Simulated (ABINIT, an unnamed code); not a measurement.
# AlPO4 (I-4): one GW calculation in two programs, part 2 of 2

At matched settings, how closely do two programs agree for AlPO4 (I-4)?

ABINIT 10.8.3 and the unnamed code; LDA and many-body steps on it, plane waves. Known limits of the many-body steps: not at the basis limit.

So far. Step 3 (Screening, 4×4×4 mesh, 129 bands, screening to 141.5 eV): Local fields lower ε∞ by 10 %. Step 4 (ABINIT, norm-conserving, Godby-Needs plasmon pole): The gap on the mesh goes from 5.67 eV to 8.82 eV, a correction of +3.15 eV.

## Step 6: ABINIT, norm-conserving, contour deformation

This step: G0W0 on LDA, plane waves, norm-conserving pseudopotentials.

run.abi

```
acell 3*1.0 Angstrom
rprim 
  -2.510356154100 2.510356154100 3.689080783300
  2.510356154100 -2.510356154100 3.689080783300
  2.510356154100 2.510356154100 -3.689080783300
ntypat 3
znucl 13 15 8
natom 6
typat 1 2 3 3 3 3
xred 
  0.000000000000 0.000000000000 0.000000000000
  0.750000000000 0.250000000000 0.500000000000
  0.961978630000 0.598111740000 0.824924340000
  0.862945710000 0.038021370000 0.636133110000
  0.773187400000 0.137054290000 0.175075660000
  0.401888260000 0.226812600000 0.363866890000
pp_dirpath "pseudos"
pseudos "Al.upf, P.upf, O.upf"
ecut 36
ngkpt 4 4 4
nshiftk 1
shiftk 0 0 0
kptopt 1
chksymbreak 0
istwfk *1
occopt 1
irdwfk 1
optdriver 4
nband 129
gwcalctyp 2
ecutsigx 36
symsigma 1
nkptgw 1
kptgw 
  0.0000000000 0.0000000000 0.0000000000
bdgw 
  15 18
ecuteps 5.2
irdscr 1
gwmem 01
indata_prefix "in"
outdata_prefix "out"
tmpdata_prefix "tmp"
```

Started as:

```
$ OMP_NUM_THREADS=1 mpirun -n 8 abinit run.abi > log
```

Numbers of over 12 decimals in the logs are rounded to 6 here.

The log of the run:

```text
.Version 10.8.3 of ABINIT. v10.8.2 released Aug 2026.

 Symmetries : space group I-4 (# 82); Bravais tI (body-center tetrag.)
[... echo of the input left out ...]
== DATASET  1 ==================================================================
-   mpi_nproc: 8, omp_nthreads: 1 (-1 if OMP is not activated)

--- !DatasetInfo
iteration_state: {dtset: 1, }
dimensions: {natom: 6, nkpt: 14, mband: 129, nsppol: 1, nspinor: 1, nspden: 1, mpw: 6498, }
cutoff_energies: {ecut:  36.0, pawecutdg:  -1.0, }
electrons: {nelect:   3.20000000E+01, charge:   0.00000000E+00, occopt:   1.00000000E+00, tsmear:   1.00000000E-02, }

 SIGMA: Calculation of the GW corrections

 Based on a program developped by R.W. Godby, V. Olevano, G. Onida, and L. Reining.
 Incorporated in ABINIT by V. Olevano, G.-M. Rignanese, and M. Torrent.
.Using double precision arithmetic ; gwpc =  8

[... cell and pseudopotentials left out ...]
--------------------------------------------------------------------------------

 ==== K-mesh for the wavefunctions ====
 Number of points in the irreducible wedge :    14
[... list of points left out ...]
 Together with  4 symmetry operations and time-reversal symmetry
 yields    64 points in the full Brillouin Zone.

 ==== Q-mesh for screening function ====
 Number of points in the irreducible wedge :    14
[... list of points left out ...]
 Together with  4 symmetry operations and time-reversal symmetry
 yields    64 points in the full Brillouin Zone.

 vcoul_init : cutoff-mode = AUXILIARY_FUNCTION
 q-points for optical limit:   1
     1)      0.000010    0.000020    0.000030
 setmesh: FFT mesh size selected  =    72x   72x   72
          total number of points  =       373248

 Number of electrons calculated from density =   32.0000; Expected =   32.0000
[...]
number of symmetry operations                       4
 number of k-points in BZ                           64
 number of q-points in BZ                           64
 number of frequencies for dSigma/dE                 9
 frequency step for dSigma/dE [eV]                0.25
 number of omega for Sigma on real axis              0
 max omega for Sigma on real axis  [eV]           0.00
 zcut for avoiding poles [eV]                     0.10

 EPSILON^-1 parameters (SCR file):
 dimension of the eps^-1 matrix on file            347
 dimension of the eps^-1 matrix used               347
 number of plane-waves for wavefunctions          6447
 number of bands                                   129
 number of q-points in IBZ                          14
 number of frequencies                              24
 number of real frequencies                         16
 number of imag frequencies                          8

 matrix elements of self-energy operator (all in [eV])

 Perturbative Calculation

--- !SelfEnergy_ee
iteration_state: {dtset: 1, }
kpoint     : [   0.000,    0.000,    0.000, ]
spin       : 1
KS_gap     :    5.674
QP_gap     :    8.832
Delta_QP_KS:    3.157
data: !SigmaeeData |
     Band     E0 <VxcDFT>   SigX SigC(E0)      Z dSigC/dE  Sig(E)    E-E0       E
       15  -1.274 -19.565 -25.568   3.933   0.807  -0.240 -21.235  -1.669  -2.944
       15   0.000   0.000   0.000   0.000   0.000   0.000   0.000   0.000   0.000
       16  -1.274 -19.565 -25.568   3.933   0.807  -0.240 -21.235  -1.669  -2.944
[...]
18   7.372 -10.449  -4.984  -3.168   0.863  -0.159  -8.468   1.981   9.353
       18   0.000   0.000   0.000  -0.000   0.000   0.000  -0.000  -0.000  -0.000

== END DATASET(S) ==============================================================
================================================================================

 -outvars: echo values of variables after computation  --------
           etotal      0.0000000000E+00
            nband         129
             nkpt          14
          spgroup          82
 [... the other variables as echoed above ...]

 Calculation completed.
```

This step gave:

```
G0W0 gap on the points computed              : 8.832 eV
starting gap on the mesh                     : 5.674 eV
k of the valence top                         : 0, 0, 0
k of the conduction bottom                   : 0, 0, 0
Z at the valence top                         : 0.807
Z at the conduction bottom                   : 0.877
least direct G0W0 gap on the computed points : 8.832 eV
```

Against G0W0 in ABINIT (4×4×4 mesh, 129 bands, screening to 141.5 eV, Godby-Needs plasmon pole), the gap moves by +0.010 eV.

## Step 7: unnamed code, norm-conserving, Godby-Needs plasmon pole

This step: unnamed code; G0W0 on LDA, plane waves, norm-conserving pseudopotentials.

Now the one-shot GW correction: screening in the RPA, then the self-energy of the levels asked for.

input.yaml

```yaml
crystal:
  lattice:
    - [-2.5103561541, 2.5103561541, 3.6890807833]
    - [2.5103561541, -2.5103561541, 3.6890807833]
    - [2.5103561541, 2.5103561541, -3.6890807833]
  atoms:
    - { symbol: Al, position: [0.0, 0.0, 0.0] }
    - { symbol: P, position: [0.75, 0.25, 0.5] }
    - { symbol: O, position: [0.96197863, 0.59811174, 0.82492434] }
    - { symbol: O, position: [0.86294571, 0.03802137, 0.63613311] }
    - { symbol: O, position: [0.7731874, 0.13705429, 0.17507566] }
    - { symbol: O, position: [0.40188826, 0.2268126, 0.36386689] }
kpoints:
  mp_grid: { grid: [4, 4, 4] }
hamiltonian:
  xc: lda
  pseudopotentials: { kind: nc, accuracy: standard }
scf:
  occupations: { method: fixed }
gw:
  n_empty_bands: 113
  ecut_chi: 141.5
  qp_bands: [v2, c2]
  qp_kpoints: [[0.0, 0.0, 0.0]]
  screening: { model: godby_needs }
  pair_densities: pseudo
  plasmon_pole_fit_frequency: 21.7825
basis:
  ecutwfc: 979.61
```

Started as:

```
$ dft run input.yaml --threads 8 --pin off --max-ram 14745MiB --backend cpu --events-out ev --progress --plain --runs-dir out
```

The log of the run:

```text
Warning: basis.ecutwfc = 979.61 eV is below the records' recommended 1142.878222 eV, and the density's cutoff is lower with it unless basis.ecutrho_ratio is high enough to keep the records' density cutoff: compare with a run at a higher cutoff
Engine: dft, x86_64-unknown-linux-gnu
Pseudopotentials: kind: nc
Pseudopotential: Al, nc, valence charge 3, recommended cutoff 598.650497 eV (normal), Al.nc.paw (PseudoDojo's, or run here from an input of PseudoDojo's; its table is named by hamiltonian.pseudopotentials.accuracy)
Pseudopotential: P, nc, valence charge 5, recommended cutoff 653.07327 eV (normal), P.nc.paw (PseudoDojo's, or run here from an input of PseudoDojo's; its table is named by hamiltonian.pseudopotentials.accuracy)
Pseudopotential: O, nc, valence charge 6, recommended cutoff 1142.878222 eV (normal), O.nc.paw (PseudoDojo's, or run here from an input of PseudoDojo's; its table is named by hamiltonian.pseudopotentials.accuracy)
Functional definition: SPW92
  exchange = slater_x
  correlation = pw_c
Crystal: 6 atoms, lattice volume = 92.993 Å³
Basis set: ecut = 979.61 eV, 6447 PW (Γ)
Bands: 22, of which v1, the nominal top of the filled ones, is band 16 counted from 1 (15 counted from 0)
Symmetry: 4 space group operations
Space group: I-4 (ITA 82), of the structure as read, at distance tolerance 4.5e-5 Å
k-points: 14 of 64 (time reversal used)
Non-local potential: Al, projectors of the file, l = 0: 2, l = 1: 2, l = 2: 2
Non-local potential: P, projectors of the file, l = 0: 2, l = 1: 2, l = 2: 2
Non-local potential: O, projectors of the file, l = 0: 2, l = 1: 2, l = 2: 1
Initial density: superposition of atomic densities (chi_scale 0.1, normalization cell, long waves kept (reshape's long-wave potential 0.00 eV rms))
Initial wavefunctions: pseudopotential atomic-orbital guess
Functional: x = slater, c = lda
SCF iter   1: F=—  HF=-2061.711605 eV  |F-HF|=—  |Δ(HF+E_count)|=         —  Δρ=1.23e-1  dr2=1.19e1  ethr=3.10e-3  ⟨swp⟩=5.0  Hψ=1603  notcnv=0  defer=32
preconditioner: auto → none  [insulator: Δε(μ)=7.467 eV  Ē_g=17.904 eV  n_scr=14 (ndim 8)  ℏωp=21.8 eV  f_vac=0.165  ε∞_Penn≈2.5]
SCF iter   2: F=—  HF=-2058.287881 eV  |F-HF|=—  |Δ(HF+E_count)|=    3.42e0  Δρ=5.90e-2  dr2=1.39e0  ethr=3.10e-3  ⟨swp⟩=4.3  Hψ=980  notcnv=0  defer=39
SCF iter   3: F=—  HF=-2057.895930 eV  |F-HF|=—  |Δ(HF+E_count)|=   3.92e-1  Δρ=1.87e-2  dr2=1.26e-1  ethr=3.10e-3  ⟨swp⟩=2.4  Hψ=539  notcnv=0  defer=50
SCF iter   4: F=—  HF=-2057.865229 eV  |F-HF|=—  |Δ(HF+E_count)|=   3.07e-2  Δρ=2.03e-3  dr2=2.99e-3  ethr=3.94e-4  ⟨swp⟩=2.3  Hψ=525  notcnv=0  defer=55
SCF iter   5: F=—  HF=-2057.864354 eV  |F-HF|=—  |Δ(HF+E_count)|=   8.75e-4  Δρ=4.32e-4  dr2=1.06e-4  ethr=9.33e-6  ⟨swp⟩=3.2  Hψ=554  notcnv=0  defer=56
SCF iter   6: F=—  HF=-2057.864329 eV  |F-HF|=—  |Δ(HF+E_count)|=   2.52e-5  Δρ=1.22e-4  dr2=1.33e-5  ethr=3.31e-7  ⟨swp⟩=2.1  Hψ=500  notcnv=0  defer=56
SCF iter   7: F=—  HF=-2057.864325 eV  |F-HF|=—  |Δ(HF+E_count)|=   3.88e-6  Δρ=2.59e-5  dr2=4.44e-7  ethr=4.16e-8  ⟨swp⟩=2.1  Hψ=451  notcnv=0  defer=48
SCF iter   8: F=-2057.864325 eV  HF=-2057.864325 eV  |F-HF|=4.19e-9  |Δ(HF+E_count)|=   6.65e-8  Δρ=3.92e-6  dr2=7.49e-9  ethr=3.13e-10  ⟨swp⟩=12.5  Hψ=1747  notcnv=0
SCF 1 converged in 8 iterations: F = -2057.864325 eV  dr2 = 7.49e-9
NSCF: frozen V_eff on 14 k-points
G₀W₀ screening: q 1/14
[... further progress lines ...]
NSCF: frozen V_eff on 1 k-points
NSCF: frozen V_eff on 1 k-points
SCF converged after 8 iterations
Free energy (F): -2057.864325 eV
Harris-Foulkes:  -2057.864325 eV  (|F-HF|=4.19e-9)
Internal energy: -2057.864325 eV  (E = F + TS)
E sigma→0 (E₀):  -2057.864325 eV
Fermi energy:    0.143891 eV
--- Per-component energies (eV) ---
  E_band       = -213.504409
  E_kinetic    = 1339.983584
  E_local      = -2497.426821  (includes V_loc(G=0)·N_el)
  E_nonlocal   = -272.228950
  E_hartree    = 912.765388
  E_xc         = -544.275475
  E_vxc        = -609.358799  (∫ρ·V_xc dr)
  E_ewald      = -996.682051
  E_smearing   = -0.000000  (= −TS)
  E_closure    = -0.000000  (closes the sum)
  Σ components = -2057.864325   (vs F -2057.864325, Δ=0.00e0)
--- Band table (eV; the first three rows and the last of 14) ---
  k-point 0: bands = [... 12 lower, -1.5942, -0.4213, 0.1439, 0.1439, 5.8180, 8.7898, 10.3788, 10.3788, ... 2 higher]
  k-point 1: bands = [... 12 lower, -1.6575, -0.3748, -0.0189, 0.0253, 6.9350, 9.3130, 9.5702, 10.1300, ... 2 higher]
  k-point 2: bands = [... 12 lower, -1.4446, -0.4020, -0.1549, -0.1428, 8.5923, 9.1861, 9.9799, 10.0302, ... 2 higher]
  k-point 13: bands = [... 12 lower, -1.9515, -0.7225, -0.1301, -0.1301, 8.4603, 8.9674, 10.1203, 10.1203, ... 2 higher]
--- G₀W₀: ω_p = 21.7825 eV, 64 q-points, 113 empty bands' worth ---
  eigenvalues of the whole cell's RPA ε∞ on this k-mesh (on a slab, of 1 + 4πα/V) = 2.0709, 2.0709, 2.0790; static W/v taken at q = 0 is 0.482247
  GN-PPA: 2076846/8093883 pairs with Re ω̃² < 0 across q-mesh
  bands read: the sum over 129 bands ends inside a degenerate multiplet in 1 slot, whose members it reads at an even weight; the widest, k=9: bands 129 to 130 (counted from 1) at 1/2 each
    ik  band        ε_KS         Σx   Σc(E_QP)       V_xc       Z   E_QP_lin       E_QP  E_QP is
     0    15      0.1439   -25.6647     4.3907   -19.5653  0.8141    -1.5823    -1.5648  root
     0    16      0.1439   -25.6647     4.3907   -19.5653  0.8141    -1.5823    -1.5648  root
     0    17      5.8180    -5.0532    -2.8735    -9.3905  0.8799     7.2900     7.2818  root
     0    18      8.7898    -4.9849    -3.5101   -10.4492  0.8676    10.7611    10.7440  root
```

It took 8.6 s on 8 threads; peak memory 1.8 GiB.

The column dr2 measures how far the density is from self-consistency, as an energy; F and HF (Harris–Foulkes) agree once it is small.

Numbers from this step:

```
G0W0 gap on the points computed : 8.847 eV
starting gap on the mesh        : 5.674 eV
Z at the valence top            : 0.8141
Z at the conduction bottom      : 0.8799
k of the valence top            : 0, 0, 0
k of the conduction bottom      : 0, 0, 0
gap by the linearised equation  : 8.872 eV
```

Against G0W0 in ABINIT (4×4×4 mesh, 129 bands, screening to 141.5 eV, Godby-Needs plasmon pole), the gap moves by +0.025 eV.

## Step 8: unnamed code, PAW, contour deformation

This step: G0W0 on LDA, plane waves, PAW.

input.yaml: that of step 7 with these lines changed.

```diff
@@ -16,3 +16,2 @@
   xc: lda
-  pseudopotentials: { kind: nc, accuracy: standard }
 scf:
@@ -24,6 +23,2 @@
   qp_kpoints: [[0.0, 0.0, 0.0]]
-  screening: { model: godby_needs }
-  pair_densities: pseudo
-  plasmon_pole_fit_frequency: 21.7825
-basis:
-  ecutwfc: 979.61
+  screening: { model: contour_deformation }
```

The log of the run:

```text
[...]
Crystal: 6 atoms, lattice volume = 92.993 Å³
Basis set: ecut = 420 eV, 1849 PW (Γ)
Bands: 22, of which v1, the nominal top of the filled ones, is band 16 counted from 1 (15 counted from 0)
Symmetry: 4 space group operations
[...]
k-points: 14 of 64 (time reversal used)
[...]
SCF iter   1: F=—  HF=-3465.910547 eV  |F-HF|=—  |Δ(HF+E_count)|=         —  Δρ=1.10e-2  dr2=1.00e-1  ethr=1.77e-3  ⟨swp⟩=5.8  Hψ=1620  notcnv=0  defer=49
[...]
SCF iter   6: F=-3465.880813 eV  HF=-3465.880813 eV  |F-HF|=2.33e-8  |Δ(HF+E_count)|=   1.57e-7  Δρ=8.00e-6  dr2=3.84e-8  ethr=3.13e-10  ⟨swp⟩=13.4  Hψ=1868  notcnv=0
SCF 1 converged in 6 iterations: F = -3465.880813 eV  dr2 = 3.84e-8
[...]
NSCF: frozen V_eff on 14 k-points
G₀W₀ screening: q 1/14
[... further progress lines ...]
[...]
SCF converged after 6 iterations
Free energy (F): -3465.880813 eV
[...]
Internal energy: -3465.880813 eV  (E = F + TS)
E sigma→0 (E₀):  -3465.880813 eV
Fermi energy:    0.169601 eV
[...]
--- Band table (eV; the first three rows and the last of 14) ---
  k-point 0: bands = [... 12 lower, -1.5527, -0.3998, 0.1696, 0.1696, 5.8057, 8.8032, 10.3936, 10.3936, ... 2 higher]
  k-point 1: bands = [... 12 lower, -1.6236, -0.3494, 0.0073, 0.0515, 6.9318, 9.3255, 9.5913, 10.1462, ... 2 higher]
  k-point 2: bands = [... 12 lower, -1.4157, -0.3788, -0.1272, -0.1153, 8.5979, 9.1914, 9.9960, 10.0569, ... 2 higher]
  k-point 13: bands = [... 12 lower, -1.9280, -0.7003, -0.1016, -0.1016, 8.4702, 8.9741, 10.1330, 10.1330, ... 2 higher]
--- G₀W₀: contour deformation, 5 samples at zero and on the imaginary axis and 2 off it, 64 q-points, 113 empty bands' worth ---
[...]
0    15      0.1696   -26.5341     4.3282   -20.7481  0.8068    -1.3061    -1.2881  root
     0    16      0.1696   -26.5341     4.3282   -20.7481  0.8068    -1.3061    -1.2881  root
     0    17      5.8057    -6.0016    -2.8845   -10.5009  0.8779     7.4342     7.4205  root
     0    18      8.8032    -6.2138    -3.5536   -12.0145  0.8640    11.0833    11.0503  root
```

The job ended after 11 s (8 threads; peak memory 0.95 GiB; 75 s of CPU time).

This step gave:

```
G0W0 gap on the points computed : 8.709 eV
starting gap on the mesh        : 5.636 eV
Z at the valence top            : 0.8068
Z at the conduction bottom      : 0.8779
k of the valence top            : 0, 0, 0
k of the conduction bottom      : 0, 0, 0
gap by the linearised equation  : 8.740 eV
```

Against G0W0 in ABINIT (4×4×4 mesh, 129 bands, screening to 141.5 eV, contour deformation), the gap moves by −0.123 eV.

## Step 9: unnamed code, norm-conserving, contour deformation

This step: G0W0 on LDA, plane waves, norm-conserving pseudopotentials.

input.yaml: that of step 8 with these lines changed.

```diff
@@ -16,2 +16,3 @@
   xc: lda
+  pseudopotentials: { kind: nc, accuracy: standard }
 scf:
@@ -24 +25,4 @@
   screening: { model: contour_deformation }
+  pair_densities: pseudo
+basis:
+  ecutwfc: 979.61
```

The log of the run:

```text
[...]
Crystal: 6 atoms, lattice volume = 92.993 Å³
Basis set: ecut = 979.61 eV, 6447 PW (Γ)
Bands: 22, of which v1, the nominal top of the filled ones, is band 16 counted from 1 (15 counted from 0)
Symmetry: 4 space group operations
[...]
k-points: 14 of 64 (time reversal used)
[...]
k-point 13: bands = [... 12 lower, -1.9515, -0.7225, -0.1301, -0.1301, 8.4603, 8.9674, 10.1203, 10.1203, ... 2 higher]
[...]
0    15      0.1439   -25.6647     4.3778   -19.5653  0.8079    -1.6033    -1.5776  root
     0    16      0.1439   -25.6647     4.3778   -19.5653  0.8079    -1.6033    -1.5776  root
     0    17      5.8180    -5.0532    -2.8761    -9.3905  0.8771     7.2902     7.2791  root
     0    18      8.7898    -4.9849    -3.5325   -10.4492  0.8632    10.7454    10.7216  root
[key lines of the parts left out:]
SCF converged after 8 iterations
Free energy (F): -2057.864325 eV
Fermi energy:    0.143891 eV
```

The job ended after 14 s (8 threads; peak memory 1.8 GiB).

This step gave:

```yaml
g0w0_gap_on_the_points_computed: 8.857 eV
starting_gap_on_the_mesh: 5.674 eV
k_of_the_valence_top: 0, 0, 0
k_of_the_conduction_bottom: 0, 0, 0
gap_by_the_linearised_equation: 8.893 eV
```

Against G0W0 in ABINIT (4×4×4 mesh, 129 bands, screening to 141.5 eV, contour deformation), the gap moves by +0.025 eV.

## Step 10: Side by side

Times are wall times on the hardware named with each run, good to a factor of about two. A run's time includes the screening step that it read.

```tsv
run	mesh	bands	screening cutoff (eV)	DFT gap (eV)	gap on the mesh (eV)	direct (eV)	ε∞ used	time
ABINIT, norm-conserving, Godby-Needs plasmon pole	4×4×4	129	141.5	5.674	8.822	8.822	2.07	-
ABINIT, norm-conserving, contour deformation	4×4×4	129	141.5	5.674	8.832	8.832	2.07	-
unnamed code, norm-conserving, Godby-Needs plasmon pole	4×4×4	129	141.5	5.674	8.847	-	2.07	8.6 s
unnamed code, PAW, contour deformation	4×4×4	129	141.5	5.636	8.709	-	2.09	11 s
unnamed code, norm-conserving, contour deformation	4×4×4	129	141.5	5.674	8.857	-	2.07	14 s
```

## Step 11: What came out

```json
{
 "ABINIT, norm-conserving, Godby-Needs plasmon pole": "8.822 eV",
 "ABINIT, norm-conserving, contour deformation": "8.832 eV",
 "unnamed code, norm-conserving, Godby-Needs plasmon pole": "8.847 eV",
 "unnamed code, PAW, contour deformation": "8.709 eV",
 "unnamed code, norm-conserving, contour deformation": "8.857 eV",
 "known limits": "not at the basis limit"
}
```

unnamed code, norm-conserving, Godby-Needs plasmon pole lies +0.025 eV from ABINIT, norm-conserving, Godby-Needs plasmon pole; the starts differ by +0.000 eV and the shifts by +0.025 eV. The unnamed code solves the quasiparticle equation for its root while ABINIT linearises it; linearised, the unnamed code gives 8.872 eV, +0.050 eV from ABINIT. The unnamed code, PAW, contour deformation lies −0.123 eV from ABINIT, norm-conserving, contour deformation; the starts differ by −0.038 eV and the shifts by −0.085 eV. The unnamed code solves the quasiparticle equation for its root while ABINIT linearises it; linearised, the unnamed code gives 8.740 eV, −0.092 eV from ABINIT. The unnamed code, norm-conserving, contour deformation lies +0.025 eV from ABINIT, norm-conserving, contour deformation; the starts differ by +0.000 eV and the shifts by +0.025 eV. The unnamed code solves the quasiparticle equation for its root while ABINIT linearises it; linearised, the unnamed code gives 8.893 eV, +0.061 eV from ABINIT. Rows with PAW differ in potentials and in the treatment of core-valence exchange; only pairs with norm-conserving files and the same frequency model test the programs themselves. The unnamed code builds its density on the GW mesh itself and its time holds the whole chain; ABINIT read a density from a denser mesh. Bands and cutoff are finite, so the gap is not at the basis limit. The miss can reach some tenths of an eV and take either sign; the mesh is an error of its own. In the G0W0 runs levels were corrected at 1 k point alone, so a gap called «on the mesh» is the least over those, and an edge elsewhere would be missed.

[Paths, hosts, dates, memory and timing lines, banners, echoed tables and standing remarks are left out of the program output.]

[Logs are printed without paths, hosts, clocks, repeated set-up lines and the standing remarks that a program may print on its own settings, such as how far it seeks lower states.]

[Runs of the session that timed out or met a known fault of the program may be left out.]

[Hosts, paths, dates, database ids (printed as entryN), source tags and the programs' standing remarks are cut or masked in the printed files.]

[G0W0 gaps are taken among the corrected bands and points alone; a level outside them can change the order at an edge.]

[Where the unnamed code stands beside ABINIT at settings called matched, ABINIT's density can come from a denser mesh and the files from another edition; pairs whose starting gaps differed by over 0.03 eV were left out, so agreement reads better than it is.]
